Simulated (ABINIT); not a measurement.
K2NaYF6 (Fm-3m), treated twice.

```
K Na Y F
1.0
     0.00000    4.45829    4.45829
     4.45829    0.00000    4.45829
     4.45829    4.45829    0.00000
K Na Y F
2 1 1 6
Direct
  0.75000 0.75000 0.75000
  0.25000 0.25000 0.25000
  0.50000 0.50000 0.50000
  0.00000 0.00000 0.00000
  0.75560 0.24440 0.24440
  0.24440 0.24440 0.75560
  0.24440 0.75560 0.75560
  0.24440 0.75560 0.24440
  0.75560 0.24440 0.75560
  0.75560 0.75560 0.24440
```

The cell and positions are those that the Materials Project relaxed with its own functionals (PBE, PBE+U or r2SCAN), kept fixed.

The first (ABINIT, G0W0 on PBEsol, norm-conserving files, 2×2×2 mesh, 255 bands, screening to 130.6 eV, Godby-Needs plasmon pole) moved the gap on the mesh from 6.16 eV to 9.54 eV.

Q: What gap does the second give (ABINIT, evGW on PBEsol, norm-conserving files, 2×2×2 mesh, 255 bands, screening to 130.6 eV, Godby-Needs plasmon pole, carried to self-consistency)?

10.89 eV, that is +1.35 eV from the first. Updating W too weakens the screening and widens the gap further.

The 2×2×2 mesh is coarse for this cell, which bears on the long-range parts of exchange and screening.

In the updated screening the q = 0 part is built from Kohn-Sham bands under a rigid shift, the other q from the quasiparticle levels.

Measured cost of this study's runs, whether or not they are used above (ABINIT, PBEsol, K2NaYF6, 10 atoms, cutoff 38 Ha), on shared hosts:

| run | k-mesh | bands | screening cutoff | frequencies | hardware | runs | wall time |
| --- | --- | --- | --- | --- | --- | --- | --- |
| SCF | 4×4×4 | – | – | – | 4 MPI ranks of Arm Neoverse V2 | 1 | 96 s |
| states at fixed density | 2×2×2 | 279 | – | – | 3 MPI ranks of Arm Neoverse V2 | 1 | 3.4 min |
| screening | 2×2×2 | 255 | 4.8 Ha | plasmon pole | 4 MPI ranks of Arm Neoverse V2 | 1 | 2.2 min |
| G0W0 self-energy | 2×2×2 | 255 | 4.8 Ha | plasmon pole | 4 MPI ranks of Arm Neoverse V2 | 1 | 25 s |
| screening, one cycle | 2×2×2 | 255 | 4.8 Ha | plasmon pole | 4 MPI ranks of Arm Neoverse V2 | 6 | 32 to 94 s each |
| evGW self-energy, one cycle | 2×2×2 | 255 | 4.8 Ha | plasmon pole | 4 MPI ranks of Arm Neoverse V2 | 3 | 5.6 min each |

Each time is that of one step. Some steps read the files of earlier runs, which need not all be listed here.

[Paths, hosts, dates, memory and timing lines, banners, echoed tables and standing remarks are left out of the program output.]

[Logs are printed without paths, hosts, clocks, repeated set-up lines and the standing remarks that a program may print on its own settings, such as how far it seeks lower states.]

[Runs of the session that timed out or met a known fault of the program may be left out.]

[Hosts, paths, dates, database ids (printed as entryN), source tags and the programs' standing remarks are cut or masked in the printed files.]

[G0W0 gaps are taken among the corrected bands and points alone; a level outside them can change the order at an edge.]

[Where the unnamed code stands beside ABINIT at settings called matched, ABINIT's density can come from a denser mesh and the files from another edition; pairs whose starting gaps differed by over 0.03 eV were left out, so agreement reads better than it is.]
